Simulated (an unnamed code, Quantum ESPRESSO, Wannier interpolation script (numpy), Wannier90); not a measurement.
# Co: cost and accuracy of the Hall conductivities, part 2 of 3

Aim: repeat the whole chain for Co with tighter settings, and see what each step buys.

unnamed code; PBE, plane waves, spinors with spin–orbit coupling; Wannier interpolation.

So far. Step 5 (The state with spin–orbit coupling, the unnamed code): Against the run before, the free energy moves by -837 meV an atom.

### 7. Interpolation on dense meshes

Level of this step: Wannier interpolation of PBE plane-wave DFT on spinors with spin-orbit coupling, norm-conserving fully relativistic potentials; rigid bands, intrinsic parts; majority spin along the axis (Wannier interpolation script (numpy)).

The script again builds its own model from the overlaps and sums it.

The input, berry.in:

```
seed = w
model = projections
fermi_energy = 18.72744
temperature = 300
threads = 16
electrons = 18
moments = -0.000 -0.000 1.706  -0.000 -0.000 1.706
meshes = 42 42 28  90 90 60  132 132 88
reduce_mesh = true
outer_window = 9.63 65.94
frozen_window = 9.63 21.73
subspace_iterations = 15
spread_steps = 150
start = atomic
l_leaves_out = 3 4  # p shells of the metals
broadening = 0.05
plane = -0.5 -0.0 -0.5  1 0 0  0 0 1
plane_points = 61
node_window = 0.2
node_mesh = 14
tight_binding_limit = true
bands_file = bands.tsv
path = 0 0 0  0.5 -0 0  0.33333333 0.33333333 0  0 0 0  0 0 0.5  0.5 -0 0.5
check_window = 1.5
```

Launch:

```sh
$ python berry.py berry.in
```

Numbers of over 12 decimals in the logs are rounded to 6 here.

The program printed:

```text
Wannier interpolation of Berry-phase quantities

 bands 92, functions 36, k-points 144 (6 6 4), neighbours 8
 states in the outer window: 56 to 74; frozen: 20 to 24
 subspace: Omega_I = 20.0739 A^2 after 15 iterations; least singular value of the projections 7.87e-02; spread descent 102 steps; share on the trial orbitals 0.9911
 total spread 28.8802 A^2
   n      centre (A)                     spread (A^2)
   1    0.0003    2.1153    1.0178     0.9817
   2    0.0002    2.1247    1.0182     0.9883
   3    1.2537    0.0562    3.0523     0.9817
   4    1.2534    0.0468    3.0525     0.9883
   5    0.0000    1.6413    1.0170     0.9687
   6    0.0000    1.6533    1.0165     0.9939
[...]
sums are averaged over 24 operations of the point group (12 with time reversal)
 Fermi level of the model for 18 electrons at 300 K: 18.7394 eV (+12 meV from the typed one)

 bands on the path within 1.5 eV of the Fermi level: miss against the run's own, r.m.s. 5.5 meV, largest 50 meV (1617 levels)
 model ready after 59 s

 anomalous Hall conductivity at the Fermi level (S/cm)
   mesh            T = 0: yz          zx          xy    |  T: yz          zx          xy       seconds   points summed
   42   42   28          0.0         0.0      -649.8  |         0.0         0.0      -478.3      19.5     49392
   90   90   60          0.0         0.0      -449.4  |         0.0         0.0      -551.2      13.0     31104
  132  132   88          0.0         0.0      -451.8  |         0.0         0.0      -469.4      35.7     89856
 mesh 42 42 28: spin Hall z:xy x:yz y:zx    -122.7    1287.5     -71.8; orbital    1759.8    2103.3    1951.2; Nernst   0.000   0.000  -0.662
 mesh 90 90 60: spin Hall z:xy x:yz y:zx    -111.4    1318.2    -128.4; orbital    1756.9    2113.0    1973.3; Nernst   0.000   0.000  -1.555
 mesh 132 132 88: spin Hall z:xy x:yz y:zx    -114.3    1335.5    -103.7; orbital    1756.3    2114.2    1969.2; Nernst   0.000   0.000  -0.211
 without the off-diagonal position elements, mesh 90 90 60, at T:         0.0         0.0      -550.9
 largest part removed by the averaging on the shifted mesh 42 42 28 (noise of model and mesh): ahc 22, shc 83, ohc 40

 at the Fermi level, T = 300 K: states below 18.000, density of states 1.790 /eV a cell
 anomalous Nernst conductivity yz zx xy (A/(m K)):     0.000     0.000    -0.211
 plasma energies xx yy zz (eV):    6.102    6.102    6.360
 spin moment of the model (muB):    0.000    0.000    3.322
 orbital moment about the atoms (muB):   0.0000   0.0000   0.1821
 spin Hall conductivity ((hbar/e) S/cm); rows current, columns field
   x         0.0        0.0        0.0
             0.0        0.0     1335.5
             0.0      103.7        0.0
   y         0.0        0.0    -1335.5
             0.0        0.0        0.0
          -103.7        0.0        0.0
   z         0.0     -114.3        0.0
           114.3        0.0        0.0
             0.0        0.0        0.0
 orbital (atom-centred) Hall conductivity ((hbar/e) S/cm); rows current, columns field
   x         0.0        0.0        0.0
             0.0        0.0     2114.2
             0.0    -1969.2        0.0
   y         0.0        0.0    -2114.2
             0.0        0.0        0.0
          1969.2        0.0        0.0
   z         0.0     1756.3        0.0
         -1756.3        0.0        0.0
             0.0        0.0        0.0
[...]
curvature map on 61 x 61 points: largest |Omega| x y z (A^2)      580.2      337.2      596.7

 touching points of neighbouring bands within 0.2 eV: 40 found (18 s; the search isn't exhaustive)
    k (fractional)              lower band  E-EF (eV)  Chern number
  -0.0662  -0.0637  -0.2143       20       0.091 line or unresolved
  -0.0004  -0.3211  -0.4875       18      -0.104 line or unresolved
  -0.0026   0.0149   0.0000       20      -0.144 line or unresolved
   0.0154  -0.0045   0.0000       20      -0.144 line or unresolved
   0.4425   0.0036  -0.4940       16       0.011 line or unresolved
  -0.3211   0.0004  -0.4872       18      -0.105 line or unresolved
  -0.0573   0.4131  -0.4486       18       0.146 line or unresolved
   0.0001   0.4448  -0.4967       16       0.009       +1
   0.4132  -0.0570  -0.4477       18       0.150 line or unresolved
   0.3213  -0.3209   0.4873       18      -0.105 line or unresolved
   0.0944   0.0720   0.0000       20      -0.187 line or unresolved
  -0.3215   0.3209   0.4874       18      -0.104 line or unresolved
  -0.3199  -0.0019   0.4871       18      -0.105 line or unresolved
   0.0657   0.0998   0.0000       20      -0.190 line or unresolved
   0.0006  -0.3216   0.4875       18      -0.104 line or unresolved
  -0.0793   0.1670   0.0000       20      -0.184 line or unresolved
   0.0657   0.0636   0.2134       20       0.090 line or unresolved
   0.1634  -0.1027   0.0000       20      -0.190 line or unresolved
   0.1659  -0.0734   0.0000       20      -0.182 line or unresolved
  -0.1054   0.1631   0.0000       20      -0.195 line or unresolved
   0.0233  -0.0036   0.0000       21      -0.072 line or unresolved
  -0.0881   0.1669   0.0000       20      -0.184 line or unresolved
   0.1037  -0.1639   0.0000       20      -0.194 line or unresolved
   0.3540  -0.4126  -0.4493       18       0.140 line or unresolved
  -0.1617   0.1069   0.0000       20      -0.195 line or unresolved
  -0.0953  -0.0710   0.0000       20      -0.187 line or unresolved
   0.1604  -0.0502   0.0000       20      -0.199 line or unresolved
  -0.0743  -0.0926   0.0000       20      -0.186 line or unresolved
  -0.3203   0.3218  -0.4873       18      -0.105 line or unresolved
   0.0669  -0.1325   0.2170       20       0.096 line or unresolved
  -0.1286   0.0622   0.2122       20       0.088 line or unresolved
  -0.4116   0.3541   0.4496       18       0.143 line or unresolved
  -0.0677  -0.0982   0.0000       20      -0.189 line or unresolved
   0.0656   0.0633  -0.2131       20       0.088 line or unresolved
  -0.4115   0.3542  -0.4498       18       0.143 line or unresolved
  -0.0572  -0.3559  -0.4489       18       0.145 line or unresolved
   0.3546  -0.4125   0.4495       18       0.140 line or unresolved
  -0.3539  -0.0577  -0.4504       18       0.134 line or unresolved
  -0.0044   0.0238   0.0000       21      -0.072 line or unresolved
  -0.2574   0.3509  -0.5000       17      -0.159 line or unresolved

 done after 165 s
```

Run time: 2.8 min. Hardware: 16 threads of Arm Neoverse N1, shared host; peak memory 0.77 GiB; 23 min of CPU time.

The model follows the run's bands within 1.5 eV of the Fermi energy to 5.5 meV r.m.s. and 50 meV at worst, inside the 50 and 400 meV that were set as limits.

On the meshes from coarse to fine the Hall conductivity along the spin axis at 300 K reads -478, -551 and -469 S/cm. The last step changes it by about 17 %, so the sum is not converged.

On the meshes from coarse to fine the spin Hall component z:xy at 300 K reads -123, -111 and -114 (hbar/e) S/cm. The last step changes it by about 3 %, so at the Fermi energy the sum has settled for this model.

### 8. The state with spin–orbit coupling, the unnamed code

The chain is run anew with the cutoff, the self-consistent mesh, the Wannier mesh and the top of the frozen window raised together, so their effects aren't told apart.

Starting order: parallel moments, majority spin along (0.00, 0.00, 1.00).

The input, input.yaml:

```yaml
crystal:
  lattice:
    - [2.5074, 0.0, 0.0]
    - [-1.2537, 2.1714720974, 0.0]
    - [0.0, 0.0, 4.0699]
  atoms:
    - { symbol: Co, position: [0.3333333333, 0.6666666667, 0.25], spin: 1.8, spin_axis: [0.0, 0.0, 1.0] }
    - { symbol: Co, position: [0.6666666667, 0.3333333333, 0.75], spin: 1.8, spin_axis: [0.0, 0.0, 1.0] }
kpoints:
  mp_grid: { grid: [12, 12, 7] }
  band_path:
    path:
      - [0.0, 0.0, 0.0]
      - [0.5, 0.0, 0.0]
      - [0.3333333333, 0.3333333333, 0.0]
      - [0.0, 0.0, 0.0]
      - [0.0, 0.0, 0.5]
      - [0.5, 0.0, 0.5]
    npoints: 15
scf:
  occupations: { method: fermi_dirac, width: 0.05 }
  n_extra_bands: 20
  max_iter: 120
hamiltonian:
  xc: pbe
  pseudopotentials: { kind: nc_fr }
magnetization:
  noncollinear: true
  spin_orbit: true
basis:
  ecutwfc: 1310.0
output:
  write_bands: true
  eigenvalues: true
checkpoint:
  write: ck
```

Launch:

```sh
$ dft run input.yaml --threads 16 --pin off --max-ram 30720MiB --backend cpu --events-out ev --progress --plain --runs-dir out
```

The program printed:

```text
[...]
Crystal: 2 atoms, lattice volume = 22.160 Å³
Basis set: ecut = 1310 eV, 2359 PW (Γ)
Bands: 54, of which v1, the nominal top of the filled ones, is band 34 counted from 1 (33 counted from 0)
Symmetry: 12 space group operations + 12 with time reversal
[...]
k-points: 76 of 1008 (time reversal used)
Projection manifold: j_resolved (fully-relativistic pseudo-atomic orbitals)
[...]
k-point 0: bands = [... 30 lower, 17.8895, 17.9222, 18.1377, 18.2801, 18.4039, 18.5498, 18.5990, 18.6749, ... 16 higher]
  k-point 1: bands = [... 30 lower, 17.7846, 17.8629, 17.8656, 17.9655, 18.0811, 18.2161, 18.7377, 18.7974, ... 16 higher]
  k-point 2: bands = [... 30 lower, 17.6358, 17.7060, 17.7934, 17.8043, 17.9464, 18.0643, 19.0284, 19.0725, ... 16 higher]
  k-point 75: bands = [... 30 lower, 17.8345, 17.8532, 18.4896, 18.7665, 19.8217, 19.8418, 24.2279, 24.2612, ... 16 higher]
[key lines of the parts left out:]
SCF converged after 11 iterations
Magnetization: |M| = 3.3157 μB,  M = (-0.0000, -0.0000, +3.3157) μB
Free energy (F): -8327.604253 eV
Fermi energy:    18.741538 eV
```

Elapsed: 22 s, on 16 threads; peak memory 1.8 GiB.

Numbers from this step:

| Quantity | Value |
| --- | --- |
| Fermi energy | 18.74 eV |
| magnetization | 3.316 μB |

The run ends ferromagnetic, in the typed pattern.

Against the run before, the free energy moves by -119 meV an atom.

### 9. Overlaps and projections

The Wannier step is made anew for this run.

Trial orbitals: Co 4s, Co 4p and Co 3d (36 spinor functions). The windows are counted from the Fermi energy of the run before: outer to 48.0 eV above it, frozen to 4.0 eV.

input.yaml, the sections that differ from step 8:

```yaml
kpoints:
  mp_grid: { grid: [12, 12, 7] }
checkpoint:
  read: ck
  post_process_only: true
output:
  wannier:
    kmesh: [8, 8, 4]
    projections:
      - { species: Co, l: s, shell: 4 }
      - { species: Co, l: p, shell: 4 }
      - { species: Co, l: d, shell: 3 }
    seedname: w
    disentanglement:
      window: [9.63, 66.74]
      frozen_window: [9.63, 22.74]
      conv_tol: 1.0e-07
      mix: 1.0
    minimise: true
    conv_tol: 1.0e-05
    max_iter: 1500
    write_tb: true
    ahc: { kmesh: [24, 24, 12], sigma_tolerance_s_per_cm: 10.0 }
# crystal, scf, hamiltonian, magnetization, basis: as in step 8
```

The program printed:

```text
Co: the file doesn't list 4p, so it is added from the neutral free atom
[...]
Crystal: 2 atoms, lattice volume = 22.160 Å³
Basis set: ecut = 1310 eV, 2359 PW (Γ)
Bands: 54, of which v1, the nominal top of the filled ones, is band 34 counted from 1 (33 counted from 0)
Symmetry: 12 space group operations + 12 with time reversal
[...]
k-points: 76 of 1008 (time reversal used)
[...]
k-point 0: bands = [... 30 lower, 17.8895, 17.9222, 18.1377, 18.2801, 18.4039, 18.5498, 18.5990, 18.6749, ... 16 higher]
  k-point 1: bands = [... 30 lower, 17.7846, 17.8629, 17.8656, 17.9655, 18.0811, 18.2161, 18.7377, 18.7974, ... 16 higher]
  k-point 2: bands = [... 30 lower, 17.6358, 17.7060, 17.7934, 17.8043, 17.9464, 18.0643, 19.0284, 19.0725, ... 16 higher]
  k-point 75: bands = [... 30 lower, 17.8345, 17.8532, 18.4896, 18.7665, 19.8217, 19.8418, 24.2279, 24.2612, ... 16 higher]
[...]
[key lines of the parts left out:]
Magnetization: |M| = 3.3157 μB,  M = (-0.0000, +0.0000, +3.3157) μB
Free energy (F): -8327.604253 eV
Fermi energy:    18.741538 eV
```

The job ended after 3.1 min (16 threads; peak memory 3.5 GiB; 41 min of CPU time).

Numbers from this step:

| Property | Result |
| --- | --- |
| gauge-invariant spread | 19.96 Å² |
| total spread | 24.12 Å² |
| line searches of the spread | 53 |
| subspace iterations | 100 |
| mean miss of frozen states between mesh points | 0.003176 eV |

(Continued in part 3 of 3.)

[Logs and program files are shortened in this print: banners, set-up blocks, solver, clock and traceback lines can be left out without a mark of their own.]

[Logs are printed without paths, hosts, clocks, repeated set-up lines and the standing remarks that a program may print on its own settings, such as how far it seeks lower states.]

[Hosts, paths, dates, database ids (printed as entryN), source tags and the programs' standing remarks are cut or masked in the printed files.]

[Where a cell is said to come from a database of computed structures, the database is the Materials Project.]

[Lattice constants of own cells that a recipe calls measured were typed without a cited source.]

[This study's Quantum ESPRESSO runs used version 7.5.]
